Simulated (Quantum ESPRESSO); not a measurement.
# Band extrema and thermoelectric coefficients of LiF, part 2 of 5

How do electrons and holes move in LiF? Find the band edges, their curvature and the transport coefficients against doping.

Quantum ESPRESSO 7.5; DFT LDA, scalar-relativistic, plane waves, PseudoDojo stringent norm-conserving pseudopotentials.

So far, gap on the ground-state mesh (eV): step 2 (a first look on a coarse mesh) 7.63.

**3. Relaxation**

Band edges move by tens of meV for each per cent of volume, so cell and ions are relaxed before anything is read from the bands.

relax.in

```
&CONTROL
  calculation   = 'vc-relax'
  prefix        = 'x'
  outdir        = './tmp'
  pseudo_dir    = './pseudo'
  tprnfor       = .true.
  tstress       = .true.
  forc_conv_thr = 2.0d-05
  etot_conv_thr = 1.0d-07
  nstep         = 40
/
&SYSTEM
  ibrav       = 0
  nat         = 4
  ntyp        = 2
  ecutwfc     = 96.0
  occupations = 'fixed'
  nbnd        = 12
/
&ELECTRONS
  conv_thr         = 1.0d-11
  mixing_beta      = 0.7
  electron_maxstep = 100
/
&IONS
/
&CELL
  press_conv_thr = 0.1
/
ATOMIC_SPECIES
 Li      6.9400  Li.upf
 F      18.9984  F.upf
CELL_PARAMETERS angstrom
     3.060940087    0.000000000    0.000000000
    -1.530470043    2.650851875    0.000000000
     0.000000000    0.000000000    4.807325000
ATOMIC_POSITIONS crystal
 Li     0.333333333   0.666666667   0.381154000
 Li     0.666666667   0.333333333   0.881154000
 F      0.333333333   0.666666667   0.993844000
 F      0.666666667   0.333333333   0.493844000
K_POINTS automatic
 9 9 4 0 0 0
```

The run is started by

```console
$ OMP_NUM_THREADS=1 mpirun -n 4 pw.x -nk 4 -in relax.in > relax.out
```

What it wrote:

```text
[banner, memory and clock lines left out]
Program PWSCF v.7.5

     Message from routine setup:
     using ibrav=0 with symmetry is DISCOURAGED, use correct ibrav instead

     G-vector sticks info

     bravais-lattice index     =            0
     lattice parameter (alat)  =       5.7843  a.u.
     unit-cell volume          =     263.2330 (a.u.)^3
     number of atoms/cell      =            4
     number of atomic types    =            2
     number of electrons       =        20.00
     number of Kohn-Sham states=           12
     kinetic-energy cutoff     =      96.0000  Ry
     charge density cutoff     =     384.0000  Ry
     scf convergence threshold =      1.0E-11
     mixing beta               =       0.7000
     number of iterations used =            8  plain     mixing
     energy convergence thresh.=      1.0E-07
     force convergence thresh. =      2.0E-05
     press convergence thresh. =      1.0E-01
     Exchange-correlation= SLA  PW   NOGX NOGC
                           (   1   4   0   0   0   0   0)
     nstep                     =           40

     celldm(1)=   5.784338  celldm(2)=   0.000000  celldm(3)=   0.000000
     celldm(4)=   0.000000  celldm(5)=   0.000000  celldm(6)=   0.000000

     crystal axes: (cart. coord. in units of alat)
               a(1) = (   1.000000   0.000000   0.000000 )
               a(2) = (  -0.500000   0.866025   0.000000 )
               a(3) = (   0.000000   0.000000   1.570539 )

     reciprocal axes: (cart. coord. in units 2 pi/alat)
               b(1) = (  1.000000  0.577350 -0.000000 )
               b(2) = (  0.000000  1.154701  0.000000 )
               b(3) = (  0.000000 -0.000000  0.636724 )

     PseudoPot. # 1 for Li read from file:
     ./pseudo/Li.upf
     Pseudo is Norm-conserving, Zval =  3.0
     Using radial grid of 1944 points,  4 beta functions with:
                l(1) =   0
                l(2) =   0
                l(3) =   1
                l(4) =   1

     PseudoPot. # 2 for F  read from file:
     ./pseudo/F.upf
     Pseudo is Norm-conserving + core correction, Zval =  7.0
     Using radial grid of  824 points,  5 beta functions with:
                l(1) =   0
                l(2) =   0
                l(3) =   1
                l(4) =   1
                l(5) =   2

     atomic species   valence    mass     pseudopotential
     Li                3.00     6.94000     Li( 1.00)
     F                 7.00    18.99840     F ( 1.00)

     12 Sym. Ops. (no inversion) found ( 6 have fractional translation)

   Cartesian axes

     site n.     atom                  positions (alat units)
         1        Li     tau(   1) = (  -0.0000000   0.5773503   0.5986171  )
         2        Li     tau(   2) = (   0.5000000   0.2886751   1.3838865  )
         3        F      tau(   3) = (  -0.0000000   0.5773503   1.5608705  )
         4        F      tau(   4) = (   0.5000000   0.2886751   0.7756011  )

     number of k points=    36
                       cart. coord. in units 2pi/alat
        k(    1) = (   0.0000000   0.0000000   0.0000000), wk =   0.0061728
        k(    2) = (   0.0000000   0.0000000   0.1591810), wk =   0.0123457
        k(    3) = (   0.0000000   0.0000000  -0.3183621), wk =   0.0061728
        k(    4) = (   0.0000000   0.1283001   0.0000000), wk =   0.0370370
        k(    5) = (   0.0000000   0.1283001   0.1591810), wk =   0.0740741
        k(    6) = (   0.0000000   0.1283001  -0.3183621), wk =   0.0370370
        k(    7) = (   0.0000000   0.2566001   0.0000000), wk =   0.0370370
        k(    8) = (   0.0000000   0.2566001   0.1591810), wk =   0.0740741
        k(    9) = (   0.0000000   0.2566001  -0.3183621), wk =   0.0370370
        k(   10) = (   0.0000000   0.3849002   0.0000000), wk =   0.0370370
        k(   11) = (   0.0000000   0.3849002   0.1591810), wk =   0.0740741
        k(   12) = (   0.0000000   0.3849002  -0.3183621), wk =   0.0370370
        k(   13) = (   0.0000000   0.5132002   0.0000000), wk =   0.0370370
        k(   14) = (   0.0000000   0.5132002   0.1591810), wk =   0.0740741
        k(   15) = (   0.0000000   0.5132002  -0.3183621), wk =   0.0370370
        k(   16) = (   0.1111111   0.1924501   0.0000000), wk =   0.0370370
[...]
Dense  grid:    33417 G-vectors     FFT dimensions: (  40,  40,  60)

     Initial potential from superposition of free atoms

     starting charge      19.9907, renormalised to      20.0000
     Starting wfcs are   12 randomized atomic wfcs

     per-process dynamical memory:    29.4 Mb

     Self-consistent Calculation

     iteration #  1     ecut=    96.00 Ry     beta= 0.70
     Davidson diagonalization with overlap
     ethr =  1.00E-02,  avg # of iterations =  4.9

     total energy              =    -127.56471587 Ry
     estimated scf accuracy    <       0.32390027 Ry

     iteration #  2     ecut=    96.00 Ry     beta= 0.70
     Davidson diagonalization with overlap
     ethr =  1.62E-03,  avg # of iterations =  2.2

     total energy              =    -127.65665742 Ry
     estimated scf accuracy    <       0.24033801 Ry

     iteration #  3     ecut=    96.00 Ry     beta= 0.70
     Davidson diagonalization with overlap
     ethr =  1.20E-03,  avg # of iterations =  2.0

     total energy              =    -127.70352412 Ry
     estimated scf accuracy    <       0.00157302 Ry

     iteration #  4     ecut=    96.00 Ry     beta= 0.70
     Davidson diagonalization with overlap
     ethr =  7.87E-06,  avg # of iterations =  3.0

     total energy              =    -127.70358615 Ry
     estimated scf accuracy    <       0.00036887 Ry

     iteration #  5     ecut=    96.00 Ry     beta= 0.70
     Davidson diagonalization with overlap
     ethr =  1.84E-06,  avg # of iterations =  2.0

     total energy              =    -127.70366123 Ry
     estimated scf accuracy    <       0.00000156 Ry

     iteration #  6     ecut=    96.00 Ry     beta= 0.70
     Davidson diagonalization with overlap
     ethr =  7.82E-09,  avg # of iterations =  1.6

     total energy              =    -127.70366131 Ry
     estimated scf accuracy    <       0.00000013 Ry

     iteration #  7     ecut=    96.00 Ry     beta= 0.70
     Davidson diagonalization with overlap
     ethr =  6.62E-10,  avg # of iterations =  2.0

     total energy              =    -127.70366134 Ry
     estimated scf accuracy    <       0.00000001 Ry

     iteration #  8     ecut=    96.00 Ry     beta= 0.70
     Davidson diagonalization with overlap
     ethr =  6.06E-11,  avg # of iterations =  2.0

     total energy              =    -127.70366134 Ry
     estimated scf accuracy    <          7.0E-10 Ry

[...]
1        Li     tau(   1) = (  -0.0000000   0.5713119   0.5835578  )
         2        Li     tau(   2) = (   0.4947707   0.2856560   1.3429579  )
         3        F      tau(   3) = (  -0.0000000   0.5713119   1.5047895  )
         4        F      tau(   4) = (   0.4947707   0.2856560   0.7453894  )

     number of k points=    36
                       cart. coord. in units 2pi/alat
[...]
k(   29) = (   0.2245709   0.3889683   0.1646036), wk =   0.0740741
        k(   30) = (   0.2245709   0.3889683  -0.3292072), wk =   0.0370370
        k(   31) = (   0.2245709   0.5186244   0.0000000), wk =   0.0740741
        k(   32) = (   0.2245709   0.5186244   0.1646036), wk =   0.1481481
        k(   33) = (   0.2245709   0.5186244  -0.3292072), wk =   0.0740741
        k(   34) = (   0.3368564   0.5834524   0.0000000), wk =   0.0123457
        k(   35) = (   0.3368564   0.5834524   0.1646036), wk =   0.0246914
        k(   36) = (   0.3368564   0.5834524  -0.3292072), wk =   0.0123457

     Dense  grid:    31657 G-vectors     FFT dimensions: (  36,  36,  60)

     Initial potential from superposition of free atoms

     starting charge      19.9907, renormalised to      20.0000
     Starting wfcs are   12 randomized atomic wfcs

     per-process dynamical memory:    29.8 Mb

     Self-consistent Calculation

[...]
total energy              =    -127.70516213 Ry
[...]
iteration #  5     ecut=    96.00 Ry     beta= 0.70
     Davidson diagonalization with overlap
     ethr =  6.13E-07,  avg # of iterations =  2.1

     total energy              =    -127.70519465 Ry
     estimated scf accuracy    <       0.00000555 Ry

     iteration #  6     ecut=    96.00 Ry     beta= 0.70
     Davidson diagonalization with overlap
     ethr =  2.77E-08,  avg # of iterations =  1.2

     total energy              =    -127.70519495 Ry
     estimated scf accuracy    <       0.00000036 Ry

     iteration #  7     ecut=    96.00 Ry     beta= 0.70
     Davidson diagonalization with overlap
     ethr =  1.82E-09,  avg # of iterations =  2.0

     total energy              =    -127.70519508 Ry
     estimated scf accuracy    <       0.00000003 Ry

     iteration #  8     ecut=    96.00 Ry     beta= 0.70
     Davidson diagonalization with overlap
     ethr =  1.37E-10,  avg # of iterations =  2.0

     total energy              =    -127.70519509 Ry
     estimated scf accuracy    <          6.3E-11 Ry

     iteration #  9     ecut=    96.00 Ry     beta= 0.70
     Davidson diagonalization with overlap
     ethr =  3.17E-13,  avg # of iterations =  2.0

     total energy              =    -127.70519509 Ry
     estimated scf accuracy    <          1.0E-10 Ry

     iteration # 10     ecut=    96.00 Ry     beta= 0.70
     Davidson diagonalization with overlap
     ethr =  3.17E-13,  avg # of iterations =  2.0

     total energy              =    -127.70519509 Ry
     estimated scf accuracy    <          3.8E-12 Ry

     iteration # 11     ecut=    96.00 Ry     beta= 0.70
     Davidson diagonalization with overlap
     ethr =  1.00E-13,  avg # of iterations =  1.0

     total energy              =    -127.70519509 Ry
     estimated scf accuracy    <          1.7E-13 Ry

     iteration # 12     ecut=    96.00 Ry     beta= 0.70
     Davidson diagonalization with overlap
     ethr =  1.00E-13,  avg # of iterations =  1.0

     End of self-consistent calculation

[...]
k =-0.0000-0.0000-0.3292 (  3940 PWs)   bands (ev):

[...]
k =-0.0000 0.1297 0.0000 (  3963 PWs)   bands (ev):

[...]
k =-0.0000 0.1297 0.1646 (  3951 PWs)   bands (ev):

[...]
k =-0.0000 0.1297-0.3292 (  3934 PWs)   bands (ev):

[...]
k =-0.0000 0.2593 0.0000 (  3947 PWs)   bands (ev):

[...]
k =-0.0000 0.2593 0.1646 (  3951 PWs)   bands (ev):

[...]
k =-0.0000 0.2593-0.3292 (  3948 PWs)   bands (ev):

[...]
k =-0.0000 0.3890 0.0000 (  3960 PWs)   bands (ev):

[...]
k =-0.0000 0.3890 0.1646 (  3955 PWs)   bands (ev):

[...]
k =-0.0000 0.3890-0.3292 (  3948 PWs)   bands (ev):

[...]
k =-0.0000 0.5186 0.0000 (  3960 PWs)   bands (ev):

[...]
k =-0.0000 0.5186 0.1646 (  3956 PWs)   bands (ev):

[...]
k =-0.0000 0.5186-0.3292 (  3952 PWs)   bands (ev):

[...]
k = 0.1123 0.1945-0.3292 (  3940 PWs)   bands (ev):

[...]
k = 0.1123 0.3241-0.3292 (  3954 PWs)   bands (ev):

[...]
k = 0.1123 0.4538-0.3292 (  3962 PWs)   bands (ev):

[...]
k = 0.1123 0.5835 0.0000 (  3969 PWs)   bands (ev):

[...]
k = 0.1123 0.5835 0.1646 (  3969 PWs)   bands (ev):

[...]
k = 0.1123 0.5835-0.3292 (  3972 PWs)   bands (ev):

[...]
k = 0.2246 0.3890 0.0000 (  3979 PWs)   bands (ev):

[...]
k = 0.2246 0.3890 0.1646 (  3981 PWs)   bands (ev):

   -39.8605 -39.8389 -19.7510 -19.6568  -2.7391  -2.6426  -1.8553  -1.8320
    -1.5022  -1.1697   9.9039  11.3994

          k = 0.2246 0.3890-0.3292 (  3956 PWs)   bands (ev):

   -39.8497 -39.8497 -19.7071 -19.7071  -2.6040  -2.6040  -1.9559  -1.9559
    -1.2717  -1.2717  10.3689  10.3689

          k = 0.2246 0.5186 0.0000 (  3964 PWs)   bands (ev):

   -39.8517 -39.8363 -19.7190 -19.6549  -3.1327  -2.3991  -2.0230  -1.7753
    -1.5931  -1.3801  10.7578  12.2693

          k = 0.2246 0.5186 0.1646 (  3970 PWs)   bands (ev):

   -39.8493 -39.8385 -19.7125 -19.6672  -3.0005  -2.4490  -2.1662  -1.8851
    -1.4645  -1.2526  10.7972  11.6858

          k = 0.2246 0.5186-0.3292 (  3980 PWs)   bands (ev):

   -39.8438 -39.8438 -19.6927 -19.6927  -2.6905  -2.6905  -2.1375  -2.1375
    -1.2372  -1.2372  11.0289  11.0289

          k = 0.3369 0.5835 0.0000 (  3957 PWs)   bands (ev):

   -39.8420 -39.8420 -19.6818 -19.6818  -3.2249  -2.1499  -2.1499  -1.9591
    -1.4995  -1.4995  11.1975  12.5379

          k = 0.3369 0.5835 0.1646 (  3969 PWs)   bands (ev):

   -39.8419 -39.8419 -19.6846 -19.6846  -3.0584  -2.2466  -2.2466  -2.1662
    -1.3407  -1.3407  11.3235  12.2076

          k = 0.3369 0.5835-0.3292 (  3978 PWs)   bands (ev):

   -39.8418 -39.8418 -19.6874 -19.6874  -2.6323  -2.6323  -2.3172  -2.3172
    -1.2068  -1.2068  11.6851  11.6851

     highest occupied, lowest unoccupied level (ev):    -0.7883    7.0847

!    total energy              =    -127.70519509 Ry
     estimated scf accuracy    <          8.8E-16 Ry

     The total energy is the sum of the following terms:
     one-electron contribution =     -61.91705600 Ry
     hartree contribution      =      38.15403772 Ry
     xc contribution           =     -28.47739207 Ry
     ewald contribution        =     -75.46478473 Ry

     convergence has been achieved in  12 iterations

     Forces acting on atoms (cartesian axes, Ry/au):

     atom    1 type  1   force =     0.00000000    0.00000000    0.00000372
     atom    2 type  1   force =     0.00000000    0.00000000    0.00000372
     atom    3 type  2   force =    -0.00000000    0.00000000   -0.00000372
     atom    4 type  2   force =     0.00000000    0.00000000   -0.00000372

     Total force =     0.000007     Total SCF correction =     0.000000

     Computing stress (Cartesian axis) and pressure

          total   stress  (Ry/bohr**3)                   (kbar)     P=       -0.19
  -0.00000116   0.00000000  -0.00000000           -0.17        0.00       -0.00
   0.00000000  -0.00000116  -0.00000000            0.00       -0.17       -0.00
  -0.00000000  -0.00000000  -0.00000149           -0.00       -0.00       -0.22

     XML data file, charge density, pseudopotentials, collected wavefunctions
```

It took 83 s on 4 MPI ranks of Arm Neoverse V1, shared host; peak memory 0.08 GiB.

Relaxation path:

| step | energy less that of the first step (eV) | largest force (eV/Å) | volume (Å³) |
| --- | --- | --- | --- |
| 1 | 0.0000 | 0.0097 | 39.01 |
| 2 | -0.0103 | 0.0039 | 38.39 |
| 3 | -0.0190 | 0.0067 | 37.51 |
| 4 | -0.0204 | 0.0149 | 36.97 |
| 5 | -0.0205 | 0.0146 | 37.00 |
| 6 | -0.0205 | 0.0143 | 37.02 |
| 7 | -0.0206 | 0.0140 | 37.03 |
| 8 | -0.0208 | 0.0134 | 37.04 |
| 9 | -0.0209 | 0.0123 | 37.03 |
| 10 | -0.0211 | 0.0104 | 37.02 |
| 11 | -0.0212 | 0.0069 | 36.98 |
| 12 | -0.0212 | 0.0044 | 36.96 |
| 13 | -0.0212 | 0.0024 | 36.94 |
| 14 | -0.0212 | 0.0006 | 36.94 |
| 15 | -0.0212 | 0.0001 | 36.94 |
| 16 | -0.0209 | 0.0001 | 36.94 |

| conventional cell, symmetrised | before | after | change |
| --- | --- | --- | --- |
| a (Å) | 3.061 | 3.029 | -1.0 % |
| b (Å) | 3.061 | 3.029 | -1.0 % |
| c (Å) | 4.807 | 4.649 | -3.3 % |
| volume (Å³/atom) | 9.75 | 9.23 | -5.3 % |

The atoms that moved most (Å, as changes of fractional coordinates times the final cell):

```
atom     dx     dy      dz  length
 Li2  0.000  0.000   0.014   0.014
  F4  0.000  0.000  -0.014   0.014
  F3  0.000  0.000  -0.014   0.014
 Li1  0.000  0.000   0.014   0.014
```

Final coordinates:

```xyz
4
Lattice="3.0289 0.0000 0.0000 -1.5145 2.6231 0.0000 0.0000 0.0000 4.6490" Properties=species:S:1:pos:R:3 pbc="T T T"
Li    0.0000    1.7488    1.7862
Li    1.5145    0.8744    4.1107
F     0.0000    1.7488    4.6061
F     1.5145    0.8744    2.2816
```

This step gave:

```yaml
free_energy: -1737.5177 eV
energy_per_atom: -434.3794 eV
volume_per_atom: 9.234 Å³
pressure: -0.01867 GPa
gap_on_the_ground_state_mesh: 7.873 eV
```

The relaxation ends with a largest force of 9.6e-5 eV/Å.

(Part 2 of 5 ends here.)

[Launcher and loader lines and one remark on files are left out of these logs.]

[Logs are printed without paths, hosts, clocks, repeated set-up lines and the standing remarks that a program may print on its own settings, such as how far it seeks lower states.]

[Hosts, paths, dates, database ids (printed as entryN), source tags and the programs' standing remarks are cut or masked in the printed files.]
